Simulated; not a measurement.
# Monolayer MoSeS: surface electronic structure, part 4 of 4

Aim: the bands that angle-resolved photoemission would see on monolayer MoSeS, and the vacuum level.

DFT, LDA, plane-wave PAW, default files, scalar-relativistic (the session's first sound run).

So far, gap on the k-mesh (eV): step 2 (the crystal that the slab is cut from) 0.976.

**6. With PBEsol**

This step: DFT, PBEsol, plane-wave PAW, default files, scalar-relativistic.

System of this step: MoSeS. The cell holds 3 atoms: 1 S, 1 Mo and 1 Se. Its edges and angles: a = 3.253 Å, b = 3.253 Å, c = 18.207 Å, α = 90.0°, β = 90.0°, γ = 120.0°. It derives from MoSeS. How the cell was made: sheets cut from a layered crystal; 1 sheet. Regions: L1, 1 atom (1 S); L2, 1 atom (1 Mo); L3, 1 atom (1 Se). Vacuum lies along c.

The run is repeated with PBEsol on the same cell, to see how much the levels hang on the functional.

input.yaml reads:

```yaml
crystal:
  lattice:
    - [3.2525112015, 3.0e-10, 0.0]
    - [-1.626255601, 2.8167573264, 0.0]
    - [0.0, 0.0, 18.2065315064]
  atoms:
    - { symbol: S, position: [0.3333333333, 0.6666666667, 0.586468387] }
    - { symbol: Mo, position: [0.0, 0.0, 0.504660496] }
    - { symbol: Se, position: [0.3333333333, 0.6666666667, 0.41358132] }
kpoints:
  mp_grid: { grid: [12, 12, 1] }
scf:
  occupations: { method: fermi_dirac, width: 0.02 }
  n_extra_bands: 8
hamiltonian:
  xc: pbesol
  pseudopotentials: { kind: paw }
output:
  forces: true
  write_potential: true
  volumetric_format: []
  eigenstates:
    kpoints:
      - [0.33333333, 0.33333333, 0.0]
      - [0.31666667, 0.31666667, 0.0]
      - [0.3, 0.3, 0.0]
      - [0.28333333, 0.28333333, 0.0]
      - [0.26666667, 0.26666667, 0.0]
      - [0.25, 0.25, 0.0]
      # [... 40 more points ...]
      - [0.36666667, 0.26666667, 0.0]
      - [0.35, 0.3, 0.0]
    e_range: [-8.0, 6.0]
    unfold:
      supercell_matrix: [[1, 0, 0], [0, 1, 0], [0, 0, 1]]
      layers:
        axis: 3
        edges: [0.192239, 0.435133, 0.458325, 0.541675, 0.564867, 0.807761]
efield:
  axis: 3
  dipole_correction: true
```

On the command line:

```
$ dft run input.yaml --threads 2 --pin off --max-ram 4096MiB --backend cpu --events-out ev --progress --plain --runs-dir out
```

Numbers of over 12 decimals in the logs are rounded to 6 here.

What it wrote:

```text
[...]
Crystal: 3 atoms, lattice volume = 166.800 Å³
Basis set: ecut = 420 eV, 3325 PW (Γ), exchange–correlation on 48×48×250 points (8 copies of the dense FFT grid, shifted against one another)
Bands: 26, of which v1, the nominal top of the filled ones, is band 18 counted from 1 (17 counted from 0)
Symmetry: 6 space group operations
[...]
k-points: 19 of 144 (time reversal used)
[...]
SCF iter   1: F=—  HF=-11209.025487 eV  |F-HF|=—  |Δ(HF+E_count)|=         —  Δρ=4.40e-3  dr2=1.26e-1  ethr=1.77e-3  p=-0.059 e·Å  D=-6.39e-2 V/Å  ΔV_dip=1.16 eV  dr2_dipole=3.40e-2  V_vac-E_F(+/−)=5.58/4.41 eV  ⟨swp⟩=9.4  Hψ=2841  notcnv=0  defer=3
[...]
SCF iter   9: F=-11209.016041 eV  HF=-11209.016041 eV  |F-HF|=1.56e-8  |Δ(HF+E_count)|=   4.39e-9  Δρ=2.84e-6  dr2=6.21e-9  ethr=2.78e-10  p=-0.036 e·Å  D=-3.94e-2 V/Å  ΔV_dip=0.72 eV  dr2_dipole=4.15e-10  V_vac-E_F(+/−)=5.31/4.59 eV  ⟨swp⟩=19.1  Hψ=4227  notcnv=0
SCF 1 converged in 9 iterations: F = -11209.016041 eV  dr2 = 6.21e-9
[...]
WARN: The input density's exchange-correlation potential varies sharply where the density is thin. Do not read a vacuum level from v_tot or v_xc, or from such a field of the output density. On a cell that repeats whose density bears no net charge and no dipole along the vacuum's axis use v_es (v_loc + v_h of the components); under efield.dipole_correction with no amplitude use v_es + v_field, which holds any external [...]
SCF converged after 9 iterations
Free energy (F): -11209.016041 eV
[...]
Internal energy: -11209.016041 eV  (E = F + TS)
E sigma→0 (E₀):  -11209.016041 eV
Fermi energy:    0.799173 eV
Dipole field:    D = -0.039328 V/Å  (p = -0.036253 e·Å, saw-weighted, corrected)
Work function:   Φ+ = 5.3079 eV   Φ− = 4.5919 eV
[...]
--- Forces (eV/Å), atoms counted from 1 ---
  atom   1  S      0.00000000    -0.00000000     0.35031478
  atom   2  Mo     0.00000000    -0.00000000     0.02535247
  atom   3  Se     0.00000000    -0.00000000    -0.37567156
  max |Σ_I F_I| component: 4.31e-6 eV/Å
--- Band table (eV; the first three rows and the last of 19) ---
  k-point 0: bands = [... 14 lower, -1.7479, -1.3538, -1.3538, 0.1530, 2.8533, 2.8533, 3.2568, 3.2568, ... 4 higher]
  k-point 1: bands = [... 14 lower, -2.1102, -1.4910, -1.1240, 0.1010, 2.6620, 2.8928, 2.9890, 3.1511, ... 4 higher]
  k-point 2: bands = [... 14 lower, -2.4191, -1.7376, -1.0584, -0.1442, 2.2422, 2.6344, 2.7583, 3.4429, ... 4 higher]
  k-point 18: bands = [... 14 lower, -3.5195, -2.8576, -1.9780, -0.0501, 1.4518, 3.0058, 3.4291, 4.7213, ... 4 higher]
```

The job ended after 11 s (2 threads of Arm Neoverse V2, shared host; peak memory 0.44 GiB).

Numbers from this step:

| Property | Result |
| --- | --- |
| free energy | -11209.0160 eV |
| Fermi energy | 0.7992 eV |
| symmetry operations | 6 |
| gap on the k-mesh | 1.299 eV |
| ionisation potential, upper face | 5.954 eV |
| upper vacuum level less the lowest empty level (Kohn–Sham affinity) | 4.656 eV |
| ionisation potential, lower face | 5.238 eV |

A(k,E), total over k along the path and E. Zero: valence-band maximum.

Values in eV⁻¹, 12 rows by 16 columns, each cell a mean:
```
0.5 0.2 0.3 1.1 0.9 0.2 0.2 0.2 0.5 0.9 1.2 1.7 1.6 2.1 0.8 0.6
1.6 2.0 1.3 1.2 1.8 3.4 3.7 3.9 2.6 1.5 0.9 0.4 0.6 1.0 1.7 1.6
0.5 1.0 1.7 1.8 1.6 0.5 0.1 0.2 0.8 1.7 1.9 1.9 1.4 1.2 1.1 0.5
0.7 0.1 0.1 0.1 0.1 0.1 0.1 0.1 0.1 0.1 0.0 0.0 0.0 0.0 0.1 0.7
1.0 0.5 0.1 0.1 0.9 1.0 1.0 1.0 1.1 0.3 0.1 0.1 0.1 0.4 0.9 1.0
0.1 0.7 1.6 2.0 1.2 1.1 0.7 1.0 1.0 1.4 1.7 2.0 2.2 1.1 0.2 0.1
1.1 1.0 0.8 1.0 1.0 1.6 2.5 2.0 1.2 1.5 1.6 1.1 1.2 1.8 1.2 1.0
1.1 1.3 1.1 1.1 2.1 2.2 1.9 2.0 2.2 1.3 1.1 1.0 1.0 0.9 2.1 1.1
2.0 1.7 1.8 2.0 1.0 0.3 0.1 0.1 0.8 1.5 1.5 1.0 1.3 1.2 1.1 1.9
1.3 1.4 1.4 1.0 0.6 0.1 0.0 0.0 0.3 1.0 1.0 1.0 1.1 1.1 0.8 1.2
1.1 0.7 0.4 0.1 0.4 0.9 1.1 1.0 0.8 0.2 0.7 0.9 1.1 1.1 1.3 1.1
0.0 0.0 0.0 0.0 0.0 0.0 0.0 0.0 0.0 0.0 0.0 0.0 0.1 0.0 0.0 0.0
```
Columns: k along the path (Å⁻¹) from 0 to 3.05; rows upwards: E (eV) from -7.05 to 4.13.

Peaks of A(k,E) at the labelled points: for each region the eleven nearest the zero at most, each over 6 % of that point's highest, and the highest may be left out; weight and spread sum the levels within three half widths or 0.3 eV, so near peaks share levels. Peaks of the spectral function, the first 40 of 108 rows:

| point | weight on | E (eV) | A (1/eV) | weight near the peak | rms spread of levels (eV) |
| --- | --- | --- | --- | --- | --- |
| K | total | -5.45 | 6.296 | 1 | 0 |
| K | total | -4.75 | 6.339 | 1 | 0 |
| K | total | -4.23 | 6.4 | 1 | 0 |
| K | total | -3.67 | 6.476 | 1 | 0 |
| K | total | -3.01 | 6.419 | 1 | 0 |
| K | total | -2.13 | 6.388 | 1 | 0 |
| K | total | -0.19 | 6.174 | 1 | 0 |
| K | total | 1.31 | 6.255 | 1 | 0 |
| K | total | 2.85 | 6.358 | 1 | 0 |
| K | total | 3.27 | 6.234 | 1 | 0 |
| K | top | -5.45 | 1.513 | 0.24 | 0 |
| K | top | -4.75 | 1.745 | 0.275 | 0 |
| K | top | -4.23 | 1.868 | 0.292 | 0 |
| K | top | -3.67 | 1.591 | 0.244 | 0 |
| K | top | -3.01 | 2.927 | 0.458 | 0 |
| K | top | -2.13 | 1.928 | 0.302 | 0 |
| K | top | -0.19 | 0.469 | 0.076 | 0 |
| K | top | 1.31 | 0.321 | 0.051 | 0 |
| K | top | 2.85 | 1.493 | 0.237 | 0 |
| K | top | 3.27 | 0.608 | 0.095 | 0 |
| K | middle | -5.45 | 1.745 | 0.278 | 0 |
| K | middle | -4.75 | 0.788 | 0.121 | 0 |
| K | middle | -4.23 | 1.565 | 0.244 | 0 |
| K | middle | -3.67 | 2.729 | 0.426 | 0 |
| K | middle | -3.01 | 0.414 | 0.061 | 0 |
| K | middle | -2.13 | 1.95 | 0.306 | 0 |
| K | middle | -0.19 | 4.634 | 0.751 | 0 |
| K | middle | 1.31 | 4.613 | 0.738 | 0 |
| K | middle | 2.85 | 2.939 | 0.459 | 0 |
| K | middle | 3.27 | 4.292 | 0.692 | 0 |
| K | bottom | -5.45 | 1.533 | 0.243 | 0 |
| K | bottom | -4.75 | 2.346 | 0.372 | 0 |
| K | bottom | -4.23 | 1.733 | 0.27 | 0 |
| K | bottom | -3.67 | 1.612 | 0.248 | 0 |
| K | bottom | -3.01 | 2.095 | 0.327 | 0 |
| K | bottom | -2.13 | 1.555 | 0.243 | 0 |
| K | bottom | -0.19 | 0.664 | 0.107 | 0 |
| K | bottom | 1.31 | 0.246 | 0.039 | 0 |
| K | bottom | 2.85 | 1.5 | 0.238 | 0 |
| K | bottom | 3.27 | 0.718 | 0.113 | 0 |

From the valence-band maximum. Table of planar mean, electrostatic potential by z:

z (Å), planar mean, electrostatic potential (eV) and a bar from the least value:
```
      0.0        5.6 ##############################
      0.5        5.4 #############################
      1.0        5.2 #############################
      1.5        5.2 #############################
      2.0        5.2 #############################
      2.5        5.2 #############################
      3.0        5.2 #############################
      3.5        5.2 #############################
      4.0        5.2 #############################
      4.5        5.2 #############################
      5.0        5.2 #############################
      5.5        5.1 #############################
      6.0        4.7 ############################
      6.5        2.6 #########################
      7.0       -3.3 ##################
      7.5       -5.0 ###############
      8.0       -5.5 ###############
      8.5       -7.8 ############
      9.0      -16.4 
      9.5      -14.7 ##
     10.0       -7.2 ############
     10.5       -7.6 ############
     11.0       -5.4 ###############
     11.5        2.2 #########################
     12.0        5.2 #############################
     12.5        5.8 ##############################
     13.0        5.9 ##############################
     13.5        5.9 ##############################
     14.0        6.0 ##############################
     14.5        6.0 ##############################
     15.0        6.0 ##############################
     15.5        6.0 ##############################
     16.0        6.0 ##############################
     16.5        6.0 ##############################
     17.0        6.0 ##############################
     17.5        5.9 ##############################
     18.0        5.7 ##############################
```

Levels are drawn here with a half width of 0.05 eV, so heights of A(k,E) don't compare between steps with other widths.

The two runs compared:

```
                                                                quantity  this run  base run  difference
                                   ionisation potential, upper face (eV)    5.9544    6.1539      -0.200
upper vacuum level less the lowest empty level (Kohn–Sham affinity) (eV)    4.6556    4.8582      -0.203
                                                  gap on the k-mesh (eV)    1.2988    1.2958     0.00305
```

One result that differs is the upper vacuum level less the lowest empty level (Kohn–Sham affinity), 4.66 eV against 4.86 eV.

**7. Maps in the surface zone**

This step: DFT, LDA, plane-wave PAW, default files, scalar-relativistic.

Analysers record intensity over the zone at fixed energy, so the same weights are taken on a square grid of wave vectors.

input.yaml, the sections that differ from step 6:

```yaml
hamiltonian:
  xc: lda
  pseudopotentials: { kind: paw }
output:
  forces: true
  write_potential: true
  volumetric_format: []
  eigenstates:
    kpoints:
      - [0.2840856, -0.2620429, 0.0]
      - [0.355677, -0.2978386, 0.0]
      - [0.4272685, -0.3336343, 0.0]
      - [0.4988599, -0.36943, 0.0]
      - [-0.4295487, -0.4052258, 0.0]
      - [-0.3579572, -0.4410215, 0.0]
      # [... 113 more points ...]
      - [-0.0715914, 0.0357957, 0.0]
      - [0.0, 0.0, 0.0]
    e_range: [-3.0, 1.5]
    unfold:
      supercell_matrix: [[1, 0, 0], [0, 1, 0], [0, 0, 1]]
      layers:
        axis: 3
        edges: [0.192239, 0.435133, 0.458325, 0.541675, 0.564867, 0.807761]
# crystal, kpoints, scf, efield: as in step 6
```

What it wrote:

```text
[...]
Crystal: 3 atoms, lattice volume = 166.800 Å³
Basis set: ecut = 420 eV, 3325 PW (Γ)
Bands: 26, of which v1, the nominal top of the filled ones, is band 18 counted from 1 (17 counted from 0)
Symmetry: 6 space group operations
[...]
k-points: 19 of 144 (time reversal used)
[...]
SCF iter   1: F=—  HF=-11098.052477 eV  |F-HF|=—  |Δ(HF+E_count)|=         —  Δρ=5.16e-3  dr2=1.49e-1  ethr=1.77e-3  p=-0.059 e·Å  D=-6.39e-2 V/Å  ΔV_dip=1.16 eV  dr2_dipole=4.04e-2  V_vac-E_F(+/−)=5.76/4.60 eV  ⟨swp⟩=9.4  Hψ=2855  notcnv=0  defer=2
[...]
SCF iter   9: F=-11098.038482 eV  HF=-11098.038482 eV  |F-HF|=4.61e-9  |Δ(HF+E_count)|=   3.93e-8  Δρ=3.44e-6  dr2=1.43e-8  ethr=2.78e-10  p=-0.036 e·Å  D=-3.88e-2 V/Å  ΔV_dip=0.71 eV  dr2_dipole=5.58e-11  V_vac-E_F(+/−)=5.51/4.80 eV  ⟨swp⟩=19.0  Hψ=4112  notcnv=0
SCF 1 converged in 9 iterations: F = -11098.038482 eV  dr2 = 1.43e-8
[...]
SCF converged after 9 iterations
Free energy (F): -11098.038482 eV
[...]
Internal energy: -11098.038482 eV  (E = F + TS)
E sigma→0 (E₀):  -11098.038482 eV
Fermi energy:    0.606197 eV
Dipole field:    D = -0.038818 V/Å  (p = -0.035783 e·Å, saw-weighted, corrected)
Work function:   Φ+ = 5.5088 eV   Φ− = 4.8020 eV
[...]
--- Forces (eV/Å), atoms counted from 1 ---
  atom   1  S      0.00000000    -0.00000000     0.09571505
  atom   2  Mo     0.00000000    -0.00000000     0.01233951
  atom   3  Se     0.00000000    -0.00000000    -0.10704953
  max |Σ_I F_I| component: 1.01e-3 eV/Å
--- Band table (eV; the first three rows and the last of 19) ---
  k-point 0: bands = [... 14 lower, -1.9391, -1.5403, -1.5403, -0.0390, 2.6612, 2.6612, 3.0533, 3.0533, ... 4 higher]
  k-point 1: bands = [... 14 lower, -2.2994, -1.6770, -1.3080, -0.0878, 2.4623, 2.6859, 2.7983, 2.9464, ... 4 higher]
  k-point 2: bands = [... 14 lower, -2.5965, -1.9228, -1.2359, -0.3263, 2.0283, 2.4265, 2.5619, 3.2444, ... 4 higher]
  k-point 18: bands = [... 14 lower, -3.6707, -3.0255, -2.1451, -0.2428, 1.2568, 2.8011, 3.2258, 4.5030, ... 4 higher]
```

It took 21 s on 2 threads; peak memory 0.55 GiB.

Numbers from this step:

```yaml
free_energy: -11098.0385 eV
fermi_energy: 0.6062 eV
gap_on_the_k_mesh: 1.296 eV
ionisation_potential_upper_face: 6.154 eV
upper_vacuum_level_less_the_lowest_empty_level_kohn_sham_affinity: 4.858 eV
ionisation_potential_lower_face: 5.447 eV
```

A(k, E = -0.30 eV), top over kx and ky. Zero: valence-band maximum; centre [0, 0, 0]; axes [1, 0, 0], [0, 1, 0].

Values in eV⁻¹, 12 rows by 16 columns, each cell a mean:
```
0.076 0.050 0.064 0.139 0.131 0.081 0.067 0.057 0.057 0.067 0.081 0.131 0.139 0.064 0.050 0.076
0.130 0.059 0.051 0.134 0.156 0.146 0.115 0.086 0.086 0.115 0.146 0.156 0.134 0.051 0.059 0.130
0.063 0.048 0.070 0.132 0.108 0.065 0.059 0.051 0.051 0.059 0.065 0.108 0.132 0.070 0.048 0.063
0.047 0.054 0.080 0.083 0.054 0.056 0.082 0.075 0.075 0.082 0.056 0.054 0.083 0.080 0.054 0.047
0.060 0.108 0.101 0.052 0.044 0.100 0.453 0.483 0.483 0.453 0.100 0.044 0.052 0.101 0.108 0.060
0.146 0.152 0.082 0.051 0.086 0.373 0.425 0.207 0.207 0.425 0.373 0.086 0.051 0.082 0.152 0.146
0.146 0.152 0.082 0.051 0.086 0.373 0.425 0.207 0.207 0.425 0.373 0.086 0.051 0.082 0.152 0.146
0.060 0.108 0.101 0.052 0.044 0.100 0.453 0.483 0.483 0.453 0.100 0.044 0.052 0.101 0.108 0.060
0.047 0.054 0.080 0.083 0.054 0.056 0.082 0.075 0.075 0.082 0.056 0.054 0.083 0.080 0.054 0.047
0.063 0.048 0.070 0.132 0.108 0.065 0.059 0.051 0.051 0.059 0.065 0.108 0.132 0.070 0.048 0.063
0.130 0.059 0.051 0.134 0.156 0.146 0.115 0.086 0.086 0.115 0.146 0.156 0.134 0.051 0.059 0.130
0.076 0.050 0.064 0.139 0.131 0.081 0.067 0.057 0.057 0.067 0.081 0.131 0.139 0.064 0.050 0.076
```
Columns: kx (Å⁻¹) from -1.38 to 1.38; rows upwards: ky (Å⁻¹) from -1.38 to 1.38.

A(k, E = -0.80 eV), top over kx and ky. Zero: valence-band maximum; centre [0, 0, 0]; axes [1, 0, 0], [0, 1, 0].

Ten even steps from '_' (0.019 eV⁻¹) to '@' (0.669 eV⁻¹):
```
@@++**..____..::==**--**==::..____..**++@@
##@@**..________..--@@--..________..**@@##
==@@**..__________::@@::__________..**@@==
##@@**..________..==%%==..________..**@@##
@@==**..____..--++**--**++--..____..**==@@
++--##--..::==**%%**==**%%**==::..--##--++
##****@@##****@@%%%%%%%%%%@@****##@@****##
==::..--##--++@@--::..::--@@++--##--..::==
..____..**==@@--..........--@@==**..____..
______..**@@##::..______..::##@@**..______
______..**@@++::..______..::++@@**..______
______..**@@##::..______..::##@@**..______
..____..**==@@--..........--@@==**..____..
==::..--##--++@@--::..::--@@++--##--..::==
##****@@##****@@%%%%%%%%%%@@****##@@****##
++--##--..::==**%%**==**%%**==::..--##--++
@@==**..____..--++**--**++--..____..**==@@
##@@**..________..==%%==..________..**@@##
==@@**..__________::@@::__________..**@@==
##@@**..________..--@@--..________..**@@##
@@++**..____..::==**--**==::..____..**++@@
```
Columns: kx (Å⁻¹) from -1.38 to 1.38; rows upwards: ky (Å⁻¹) from -1.38 to 1.38.

Levels are drawn here with a half width of 0.15 eV, so heights of A(k,E) don't compare between steps with other widths.

In the map at -0.30 eV the intensity peaks 0.39 Å⁻¹ from the map's centre (the map runs past the first zone), and 7 % of the points pass 30 % of that peak; the grid step of 0.14 Å⁻¹ is coarse against sharp contours.

**8. Results**

| Item | Value |
| --- | --- |
| ionisation potential | 6.15 eV (upper face; lower face 5.45 eV) |
| electron affinity (Kohn–Sham) | 4.86 eV (slab's lowest empty level against the upper vacuum) |

In words: The valence top of monolayer MoSeS lies 6.15 eV (upper face; lower face 5.45 eV) below the vacuum and the lowest empty level 4.86 eV below the vacuum of the upper face. The gap on the path is indirect, from Γ to K. The scalar-relativistic gap is 0.32 eV wider than in the crystal as given, the usual direction, since the bands that disperse along the stacking narrow in few sheets; relaxation of the sheet may add to it. At 1486.7 eV the valence spectrum has its highest listed peaks within 13 eV at 0.7 eV (Mo 4d), 1.8 eV (mixed, Se 4p leading), 3.2 eV (mixed, Mo 4d leading), 3.9 eV (mixed, Mo 4d leading) and 12.5 eV (mixed, S 3s leading). The shell named is the one with most of the intensity, cross sections included, not always the one with most states there. In the main run, from 1486.7 eV towards hard X-rays the Se 4s share grows by 20 points, as its cross section falls more slowly with photon energy than those of the shells it gains on. With PBEsol, the ionisation potential moves from 6.15 to 5.95 eV. The structure comes from a computed Materials Project entry, not from a measurement. The in-plane lattice is the parent's, not this functional's own, and band edges are sensitive to such strain. The affinity uses the Kohn–Sham gap, which is too small, so the true affinity is lower and the true ionisation potential usually higher.

[Logs are printed without paths, hosts, clocks, repeated set-up lines and the standing remarks that a program may print on its own settings, such as how far it seeks lower states.]

[Hosts, paths, dates, database ids (printed as entryN), source tags and the programs' standing remarks are cut or masked in the printed files.]

[Maps of the electrostatic potential energy from the program leave out the sawtooth potential of an applied field or a dipole correction, so their vacuum need not be flat; work functions include it.]
